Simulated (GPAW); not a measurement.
# Dielectric function and optical constants of SnPd3

Aim: the dielectric function of SnPd3, and the optical constants that follow from it.

Method: DFT, revPBE, plane-wave PAW (GPAW data sets), scalar-relativistic, RPA, optical limit, in GPAW 26.7.0.

**1. Starting point**

Symmetry: P4/mmm, No. 123, tetragonal system. Conventional cell: a = 4.070 Å, b = 4.070 Å, c = 3.720 Å, α = 90.00°, β = 90.00°, γ = 90.00°. Nearest to Sn lie 12 Pd at 2.76 to 2.88 Å. Pd has 8 Pd at 2.76 Å and 4 Sn at 2.88 Å nearest. Pd has 8 Pd at 2.76 to 2.88 Å and 4 Sn at 2.76 Å nearest. Farther neighbours are not listed.

As a file:

```cif
data_structure
_symmetry_space_group_name_H-M 'P 1'
_symmetry_Int_Tables_number 1
_cell_length_a 4.0700
_cell_length_b 4.0700
_cell_length_c 3.7200
_cell_angle_alpha 90.000
_cell_angle_beta 90.000
_cell_angle_gamma 90.000
_cell_volume 61.62
loop_
_atom_site_label
_atom_site_type_symbol
_atom_site_fract_x
_atom_site_fract_y
_atom_site_fract_z
_atom_site_occupancy
Sn1 Sn 0.00000 0.00000 0.00000 1
Pd2 Pd 0.50000 0.50000 0.00000 1
Pd3 Pd 0.50000 0.00000 0.50000 1
Pd4 Pd 0.00000 0.50000 0.50000 1
```

**2. Bands for the response**

The response needs many more empty bands than the density does.

This step: DFT, revPBE, plane-wave PAW (GPAW data sets), scalar-relativistic, bands at fixed density (GPAW 26.7.0).

Input file nscf.py:

```python
from ase.dft.bandgap import bandgap
from gpaw import GPAW, FermiDirac

calc = GPAW('gs.gpw').fixed_density(kpts={'size': (8, 8, 10), 'gamma': True}, nbands=61, convergence={'bands': 55},
                                    occupations=FermiDirac(0.05), txt='nscf.txt')
print('gap (eV)', bandgap(calc, output=None)[0])
print('direct gap (eV)', bandgap(calc, direct=True, output=None)[0])
calc.write('full.gpw', mode='all')
```

The run is started by

```
OMP_NUM_THREADS=1 python nscf.py
```

Numbers of over 12 decimals in the logs are rounded to 6 here.

Output:

```text
Diagonalizing LCAO Hamiltonian
Converting LCAO to pw mode
convergence criteria:
- Maximum integral of absolute [eigenst]ate change: 4e-08 eV^2 / valence electron
maximum number of iterations: 150

SCF iterations
|iter     |      energy | eigst |  dens |
|iter:   1||             | +2.64 |       |
|iter:   2||             | +1.43 |       |
|iter:   3||             | +0.27 |       |
|iter:   4||             | -0.56 |       |
|iter:   5||             | -1.09 |       |
|iter:   6||             | -1.54 |       |
|iter:   7||             | -1.95 |       |
|iter:   8||             | -2.38 |       |
|iter:   9||             | -2.79 |       |
|iter:  10||             | -3.21 |       |
|iter:  11||             | -3.63 |       |
|iter:  12||             | -4.04 |       |
|iter:  13||             | -4.44 |       |
|iter:  14||             | -4.86 |       |
|iter:  15||             | -5.18 |       |
|iter:  16||             | -5.41 |       |
[...]
|iter:  22||             | -6.44 |       |
|iter:  23||             | -6.59 |       |
|iter:  24||             | -6.74 |       |
|iter:  25||             | -6.88 |       |
|iter:  26||             | -7.01 |       |
|iter:  27||             | -7.14 |       |
|iter:  28||             | -7.26 |       |
|iter:  29||             | -7.36 |       |
|iter:  30||             | -7.46c|       |
SCF steps: 30
  __  _  _
 | _ |_)|_||  |
 |__||  | ||/\| - 26.7.0

Versions:
  Python: 3.12.14
  ASE:    3.29.0
  Numpy:  2.5.5
  Scipy:  1.18.1
  Libxc:  7.0.0

Input parameters:
  mode=PW(ecut=450.000000),
  convergence={'bands': 55},
  gpts=array([20, 20, 20]),
  kpts=MonkhorstPack(size=(8, 8, 10), gamma=True),
  maxiter=150,
  nbands=61,
  occupations=Occupations(name='fermi-dirac', width=0.05, fixmagmom=False),
  parallel={},
  xc=XC(name='revPBE')

--- standard output ---
gap (eV) 0.0
direct gap (eV) 0.0
```

The job ended after 3.9 min (1 thread of Arm Neoverse V2, shared host; peak memory 0.3 GiB).

**3. Dielectric function, RPA**

Transitions between filled and empty bands, summed over the zone, give the optical response, so mesh, band count and broadening shape it.

The induced potential is part of this response.

This step: DFT, revPBE, plane-wave PAW (GPAW data sets), scalar-relativistic, RPA, optical limit (GPAW 26.7.0).

Input file df.py:

```python
from gpaw.response.df import DielectricFunction

df = DielectricFunction('full.gpw', frequencies={'type': 'nonlinear', 'domega0': 0.03, 'omega2': 8},
                        ecut=80,
                        eta=0.15,
                        nbands=55,
                        rate=0.03,
                        txt='df.txt')
for direction in ['x', 'z']:
    df.get_dielectric_function(xc='RPA', direction=direction, filename=f'df_{direction}.csv')
```

The run is started by

```
OMP_NUM_THREADS=1 python df.py
```

Output:

```text
Using integrator: PointIntegrator
NonLinearFrequencyDescriptor(from 0.000 to 77.986 eV, 517 points)
Nonperiodic BCs:  [False False False]
Using integrator: PointIntegrator
NonLinearFrequencyDescriptor(from 0.000 to 77.986 eV, 517 points)
Nonperiodic BCs:  [False False False]
Using integrator: PointIntegrator

Calculating chi0 body with:
    Ground state adapter containing:
    Number of spins: 1
    Number of kpoints: 640
    Number of irreducible kpoints: 90
    Number of completely occupied states: 29
    Number of partially occupied states: 33

    Linear response parametrization:
    q_c: [0.0, 0.0, 0.0]
    Number of frequency points: 517
    Planewave cutoff: 80.0
    Number of bands: 55
    Number of planewaves: 93
    Broadening (eta): 0.15

Integrating chi0 body.

Symmetries of q_c:
    Direct symmetries (Uq -> q): 16
    Indirect symmetries (TUq -> q): 0
In total 16 allowed symmetries.

90 groups of equivalent kpoints. 85.9375% reduction.

Integral kind: spectral function

Calculating chi0 optical extensions with:
    Ground state adapter containing:
    Number of spins: 1
    Number of kpoints: 640
    Number of irreducible kpoints: 90
    Number of completely occupied states: 29
    Number of partially occupied states: 33

    Linear response parametrization:
    Number of frequency points: 517
    Planewave cutoff: 80.0
    Number of bands: 55
    Number of planewaves: 93
    Broadening (eta): 0.15
Integrating chi0 head and wings.

Symmetries of q_c:
    Direct symmetries (Uq -> q): 16
    Indirect symmetries (TUq -> q): 0
In total 16 allowed symmetries.

90 groups of equivalent kpoints. 85.9375% reduction.

Integral kind: spectral function wings

Calculating drude chi0 with:
    Number of frequency points:517
    Plasma frequency decay rate: 0.03 eV

    Ground state adapter containing:
    Number of spins: 1
    Number of kpoints: 640
    Number of irreducible kpoints: 90
    Number of completely occupied states: 29
    Number of partially occupied states: 33

Symmetries of q_c:
    Direct symmetries (Uq -> q): 16
    Indirect symmetries (TUq -> q): 0
In total 16 allowed symmetries.

90 groups of equivalent kpoints. 85.9375% reduction.

Integral kind: intraband
Plasma frequency:
[[1.75-0.j 0.  +0.j 0.  +0.j]
 [0.  +0.j 1.75-0.j 0.  +0.j]
 [0.  +0.j 0.  +0.j 1.75+0.j]]
```

Elapsed: 24 s, on 1 thread; peak memory 0.47 GiB.

The Im ε has structure finer than the step of the table below, so its rows give means over 1 eV, whole bins alone (the curve runs from 0.305 to 23.9 eV). Peaks (eV: height): E ∥ x 0.7: 49.3, 1.2: 47.6; E ∥ z 1.6: 55.2.

Sum at mesh points, not converged in k. Table of Im ε by photon energy; means over each step:

| photon energy (eV) | E ∥ x | E ∥ z |
| --- | --- | --- |
| 1 | 43.9 | 42.8 |
| 2 | 30.3 | 32.1 |
| 3 | 12.2 | 11.9 |
| 4 | 6.90 | 6.09 |
| 5 | 5.61 | 5.61 |
| 6 | 5.13 | 5.33 |
| 7 | 4.15 | 4.31 |
| 8 | 3.43 | 3.26 |
| 9 | 3.38 | 3.17 |
| 10 | 2.98 | 2.76 |
| 11 | 2.46 | 2.42 |
| 12 | 2.19 | 2.11 |
| 13 | 1.80 | 1.95 |
| 14 | 1.50 | 1.52 |
| 15 | 1.28 | 1.27 |
| 16 | 1.16 | 1.24 |
| 17 | 1.16 | 1.32 |
| 18 | 1.18 | 1.23 |
| 19 | 0.933 | 0.984 |
| 20 | 0.909 | 0.902 |
| 21 | 0.787 | 0.760 |
| 22 | 0.657 | 0.735 |
| 23 | 0.599 | 0.574 |

Values under 1 per cm are given as 1; sum at mesh points, not converged in k. Absorption coefficient against photon energy:

| photon energy (eV) | E ∥ x (1/cm) | E ∥ z (1/cm) |
| --- | --- | --- |
| 0.492 | 1.2e5 | 1.7e5 |
| 1.010 | 3.5e5 | 3.7e5 |
| 1.486 | 6.4e5 | 6.9e5 |
| 1.985 | 9.5e5 | 9.4e5 |
| 2.508 | 9.3e5 | 9.7e5 |
| 3.018 | 9.2e5 | 9.4e5 |
| 3.510 | 9.7e5 | 9.7e5 |
| 3.980 | 9.1e5 | 8.7e5 |
| 4.516 | 9.1e5 | 9.0e5 |
| 4.981 | 9.1e5 | 9.2e5 |
| 5.515 | 1.0e6 | 9.6e5 |
| 6.021 | 1.1e6 | 1.0e6 |
| 6.494 | 1.1e6 | 1.2e6 |
| 6.985 | 1.1e6 | 1.2e6 |
| 7.496 | 1.2e6 | 1.2e6 |
| 8.026 | 1.1e6 | 1.1e6 |
| 8.516 | 1.1e6 | 1.1e6 |
| 9.023 | 1.2e6 | 1.2e6 |
| 9.483 | 1.4e6 | 1.3e6 |
| 10.026 | 1.4e6 | 1.4e6 |
| 10.519 | 1.4e6 | 1.3e6 |
| 11.029 | 1.4e6 | 1.3e6 |
| 11.479 | 1.4e6 | 1.4e6 |
| 12.023 | 1.5e6 | 1.3e6 |
| 12.504 | 1.5e6 | 1.4e6 |
| 13.000 | 1.4e6 | 1.5e6 |
| 13.512 | 1.4e6 | 1.4e6 |
| 14.040 | 1.4e6 | 1.5e6 |
| 14.493 | 1.4e6 | 1.3e6 |
| 14.960 | 1.3e6 | 1.2e6 |
| 15.536 | 1.3e6 | 1.3e6 |
| 16.031 | 1.3e6 | 1.3e6 |
| 16.541 | 1.2e6 | 1.3e6 |
| 16.959 | 1.2e6 | 1.4e6 |
| 17.496 | 1.4e6 | 1.5e6 |
| 18.049 | 1.4e6 | 1.5e6 |
| 18.504 | 1.5e6 | 1.5e6 |
| 18.969 | 1.3e6 | 1.4e6 |
| 19.447 | 1.3e6 | 1.3e6 |
| 20.061 | 1.4e6 | 1.4e6 |
| 20.438 | 1.4e6 | 1.4e6 |
| 20.953 | 1.4e6 | 1.3e6 |
| 21.482 | 1.3e6 | 1.3e6 |
| 22.024 | 1.2e6 | 1.4e6 |
| 22.440 | 1.2e6 | 1.3e6 |
| 23.009 | 1.2e6 | 1.2e6 |
| 23.446 | 1.1e6 | 1.1e6 |

Sum at mesh points, not converged in k. Table of loss function −Im 1/ε at q → 0 by energy loss; read off at these points:

| energy loss (eV) | E ∥ x | E ∥ z |
| --- | --- | --- |
| 0.5 | 0.0128 | 0.0227 |
| 1.0 | 0.0187 | 0.0175 |
| 1.5 | 0.0224 | 0.0179 |
| 2.0 | 0.0279 | 0.0295 |
| 2.5 | 0.0482 | 0.0445 |
| 3.0 | 0.0701 | 0.0671 |
| 3.5 | 0.0871 | 0.0855 |
| 4.0 | 0.129 | 0.142 |
| 4.5 | 0.156 | 0.152 |
| 5.0 | 0.171 | 0.173 |
| 5.5 | 0.180 | 0.187 |
| 6.0 | 0.185 | 0.183 |
| 6.5 | 0.198 | 0.181 |
| 7.0 | 0.241 | 0.221 |
| 7.5 | 0.253 | 0.261 |
| 8.0 | 0.301 | 0.305 |
| 8.5 | 0.309 | 0.313 |
| 9.0 | 0.289 | 0.306 |
| 9.5 | 0.293 | 0.337 |
| 10.0 | 0.326 | 0.333 |
| 10.5 | 0.347 | 0.382 |
| 11.0 | 0.383 | 0.400 |
| 11.5 | 0.422 | 0.408 |
| 12.0 | 0.426 | 0.480 |
| 12.5 | 0.438 | 0.463 |
| 13.0 | 0.520 | 0.455 |
| 13.5 | 0.581 | 0.585 |
| 14.0 | 0.623 | 0.556 |
| 14.5 | 0.661 | 0.753 |
| 15.0 | 0.773 | 0.810 |
| 15.5 | 0.815 | 0.787 |
| 16.0 | 0.842 | 0.771 |
| 16.5 | 0.892 | 0.802 |
| 17.0 | 0.850 | 0.740 |
| 17.5 | 0.818 | 0.755 |
| 18.0 | 0.837 | 0.797 |
| 18.5 | 0.914 | 0.881 |
| 19.0 | 1.10 | 1.01 |
| 19.5 | 1.12 | 1.11 |
| 20.0 | 1.08 | 1.07 |
| 20.5 | 1.14 | 1.21 |
| 21.0 | 1.29 | 1.35 |
| 21.5 | 1.44 | 1.38 |
| 22.0 | 1.54 | 1.28 |
| 22.5 | 1.54 | 1.54 |
| 23.0 | 1.64 | 1.73 |
| 23.5 | 1.72 | 1.91 |

Sum at mesh points, not converged in k. Table of reflectivity at normal incidence by photon energy; read off at these points:

| photon energy (eV) | E ∥ x (%) | E ∥ z (%) |
| --- | --- | --- |
| 1.0 | 60.1 | 61.7 |
| 1.7 | 65.2 | 70.2 |
| 2.0 | 67.5 | 67.5 |
| 3.0 | 56.2 | 59.2 |
| 4.0 | 46.9 | 47.1 |
| 5.0 | 36.4 | 37.0 |
| 6.0 | 34.9 | 33.5 |
| 7.0 | 33.1 | 37.0 |
| 8.0 | 28.9 | 30.3 |
| 9.0 | 26.1 | 26.0 |
| 10.0 | 29.4 | 29.1 |
| 10.4 | 29.7 | 27.5 |
| 11.0 | 28.0 | 24.3 |
| 12.0 | 28.2 | 25.7 |
| 13.0 | 27.6 | 27.1 |
| 14.0 | 24.4 | 27.0 |
| 15.0 | 23.1 | 18.5 |
| 16.0 | 19.5 | 17.8 |
| 17.0 | 15.2 | 16.1 |
| 18.0 | 17.2 | 19.6 |
| 18.6 | 20.8 | 21.1 |
| 19.0 | 18.4 | 19.8 |
| 20.0 | 16.4 | 17.9 |
| 21.0 | 18.7 | 16.5 |
| 22.0 | 15.7 | 16.2 |
| 23.0 | 15.5 | 17.0 |

The Im ε, E ∥ x has structure finer than the step of the table below, so its rows give means over 1 eV, whole bins alone (the curve runs from 0.305 to 23.9 eV). Peaks (eV: height): without local fields 0.7: 49.9, 1.2: 48.5; with local fields 0.7: 49.3, 1.2: 47.6.

Sum at mesh points, not converged in k. Im ε, E ∥ x against photon energy; means over each step:

| photon energy (eV) | without local fields | with local fields |
| --- | --- | --- |
| 1 | 44.6 | 43.9 |
| 2 | 30.4 | 30.3 |
| 3 | 12.3 | 12.2 |
| 4 | 6.93 | 6.90 |
| 5 | 5.63 | 5.61 |
| 6 | 5.05 | 5.13 |
| 7 | 4.06 | 4.15 |
| 8 | 3.35 | 3.43 |
| 9 | 3.38 | 3.38 |
| 10 | 3.00 | 2.98 |
| 11 | 2.50 | 2.46 |
| 12 | 2.22 | 2.19 |
| 13 | 1.84 | 1.80 |
| 14 | 1.54 | 1.50 |
| 15 | 1.34 | 1.28 |
| 16 | 1.23 | 1.16 |
| 17 | 1.24 | 1.16 |
| 18 | 1.25 | 1.18 |
| 19 | 0.995 | 0.933 |
| 20 | 1.00 | 0.909 |
| 21 | 0.788 | 0.787 |
| 22 | 0.647 | 0.657 |
| 23 | 0.601 | 0.599 |

At chosen wavelengths:

| wavelength (nm) | n x | k x | R (%) x | 1/α x | n z | k z | R (%) z | 1/α z |
| --- | --- | --- | --- | --- | --- | --- | --- | --- |
| 1064 | 6.05 | 3.761 | 62.1 | 23 nm | 5.96 | 3.609 | 61.2 | 23 nm |
| 800 | 4.99 | 4.374 | 63.7 | 15 nm | 5.53 | 4.982 | 67.2 | 13 nm |
| 633 | 3.60 | 4.707 | 66.8 | 11 nm | 3.28 | 4.693 | 67.5 | 11 nm |
| 405 | 1.95 | 2.997 | 55.9 | 11 nm | 1.76 | 3.028 | 58.0 | 11 nm |
| 365 | 1.72 | 2.802 | 54.9 | 10 nm | 1.51 | 2.946 | 59.7 | 9.9 nm |
| 308 | 1.47 | 2.204 | 46.3 | 11 nm | 1.31 | 2.112 | 46.6 | 12 nm |
| 193 | 1.44 | 1.707 | 35.1 | 9.0 nm | 1.50 | 1.794 | 36.6 | 8.6 nm |

In reflection the computed colour is light grey: x = 0.321, y = 0.335, luminous reflectivity 65 %.

**4. What came out**

In words: At this level (revPBE, RPA) SnPd3 is a metal. The mesh is too coarse to trust the carriers' weight, the reflectivity or the colour to better than tens of per cent. In reflection the computed colour is light grey: x = 0.321, y = 0.335, luminous reflectivity 65 %. The carriers' damping of 0.03 eV is typed, not computed; it shapes the response at the lowest energies. Spin-orbit coupling is left out although heavy atoms are present. The curves end at 24 eV, about where the summed bands run out. In this version of GPAW the matrix elements of the optical limit are incomplete, which can lower ε − 1 by up to a tenth where first-row anions or d states rule, and shift it by more in d metals. GPAW's carrier term has the form −ωp²/(ω + i·rate)², which damps like twice the rate and fails at low energy, so the curves leave the lowest energies out. The sum runs over mesh points 0.19 Å⁻¹ apart with no interpolation, so peaks are partly noise of the mesh, and the Drude plasma energy, a sum over the Fermi surface, isn't converged.

[Machine, clock and banner lines and Python warnings are left out of the logs.]

[Logs are printed without paths, hosts, clocks, repeated set-up lines and the standing remarks that a program may print on its own settings, such as how far it seeks lower states.]

[Hosts, paths, dates, database ids (printed as entryN), source tags and the programs' standing remarks are cut or masked in the printed files.]
